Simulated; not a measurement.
# IrO2 (P4_2/mnm): a Bloch–Grüneisen fit of the computed resistivity

Can the computed ρ(T) of IrO2 (P4_2/mnm) be held by the Bloch–Grüneisen form, and does the fit predict a row it has not seen?

The resistivities were computed with an electronic-structure code (DFT PBE, scalar-relativistic, plane waves, PAW; PAW set soft_1) from the linearised Boltzmann equation with harmonic phonons, on q 3×3×4, k 9×9×12, scattering 12×12×16; the fit below is done by hand on them.

**1. Computed resistivities**

It takes space group P4_2/mnm (No. 136, tetragonal). Conventional cell: a = 4.529 Å, b = 4.529 Å, c = 3.180 Å, α = 90.00°, β = 90.00°, γ = 90.00°. Ir on site a has 6 O at 1.98 to 2.01 Å as nearest neighbours. O on site f is surrounded by 3 Ir at 1.98 to 2.01 Å.

This is the relaxed cell of the run, from steps not shown here.

The mean resistivity of the three axes from 50 to 800 K, with one row held back; the colder rows stay outside the fit and test it at the end:

```csv
T (K),ρ (μΩ cm)
50,0.1151
80,0.5156
100,0.9276
150,2.368
200,4.375
273,8.105
300,9.627
400,15.52
500,21.46
600,?
800,39.09
```

No spin–orbit coupling, which matters for Ir.

**2. The fit**

Bloch and Grüneisen's form is ρ(T) = A (T/Θ)⁵ J₅(Θ/T), with J₅(z) the integral of x⁵/((eˣ − 1)(1 − e⁻ˣ)) from 0 to z. It goes as T⁵ far below Θ and as A T/(4Θ) far above. For a trial Θ the best A is the geometric mean of ρ/[(T/Θ)⁵ J₅] over the rows, and the scatter of that ratio measures the fit:

| Θ (K) | A (μΩ cm) | scatter (%) |
| --- | --- | --- |
| 304 | 30.42 | 50.9 |
| 404 | 49.10 | 31.1 |
| 456 | 61.69 | 23.7 |
| 506 | 76.04 | 20.9 |
| 556 | 92.90 | 23.5 |
| 632 | 124.1 | 33.5 |
| 760 | 195.3 | 53.8 |

The scatter is least at Θ = 506 K, with A = 76.04 μΩ cm (20.9 % r.m.s.).

```
T (K)  computed      fit
   50    0.1151  0.08375
   80    0.5156   0.5783
  100    0.9276    1.182
  150     2.368    3.182
  200     4.375    5.373
  273     8.105    8.526
  300     9.627    9.663
  400     15.52    13.77
  500     21.46    17.75
  800     39.09    29.40
```

**3. Prediction and check**

At T = 600 K, Θ/T = 0.843, J₅ = 0.1216 and (T/Θ)⁵ = 2.344, so the fit gives 21.67 μΩ cm. The computed value is 27.35 μΩ cm: the fit is off by -20.76 %. Outside its range, at 20 K, it gives 9.1e-4 against 0.00232 μΩ cm computed, 0.39 times that. Among the rows used, the largest miss is +34.4 %, at 150 K.

**4. What the two numbers mean**

Θ = 506 K is 0.95 times ħω_log/k_B (534 K) and 0.48 of the highest phonon frequency (1053 K). The high-temperature slope of the fit, A/(4Θ), is 0.0376 μΩ cm/K. The same slope from the run's transport coupling and plasma energy, 2π k_B λ_tr/(ħ ε₀ ω_p²) with λ_tr = 0.173, 0.173, 0.165 (xx, yy, zz) and ħω_p = 4.07, 4.07, 3.09 (xx, yy, zz) eV, is 0.0512 μΩ cm/K in the mean of the axes, +36.3 % from it. For comparison, the computed rows rise by 0.0587 μΩ cm/K between the two hottest.

**5. Results**

| Property | Result |
| --- | --- |
| Θ | 506 K |
| A | 76.04 μΩ cm |
| scatter of the fit | 20.9 % |
| held-back row at 600 K, fit against computed | 21.67 against 27.35 μΩ cm |

**Reading.** Two numbers, Θ = 506 K and A = 76.0 μΩ cm, hold the computed ρ(T) from 50 to 800 K within 20.89 % r.m.s. and predict the held-back row within 20.76 %. At 20 K, outside the rows fitted, it gives 0.39 times the computed value. The misses are not random: the largest is +34.4 %, at 150 K. So large a scatter means that the form does not describe this metal. By the run's own test the resistivity at 300 K moves by 8 % between its two finest scattering meshes, in the component that moves most. The mean hides an anisotropy: at 300 K the components are 7.94, 7.94, 13 (xx, yy, zz) μΩ cm. Spin–orbit coupling is left out. The fit describes the calculation: impurities, thermal expansion, changes of phase and anharmonicity are in neither.

Cost of the run (DFPT phonons and electron-phonon coupling, PBE, IrO2, 6 atoms, k-mesh 9×9×12, cutoff 420 eV, q-mesh 3×3×4, dense mesh 12×12×16): 1.7 min of wall time on 1 × NVIDIA GB200 (shared by up to 2 runs) with 16 threads of Arm Neoverse V2, shared host.

[Logs are printed without paths, hosts, clocks, repeated set-up lines and the standing remarks that a program may print on its own settings, such as how far it seeks lower states.]

[Hosts, paths, dates, database ids (printed as entryN), source tags and the programs' standing remarks are cut or masked in the printed files.]
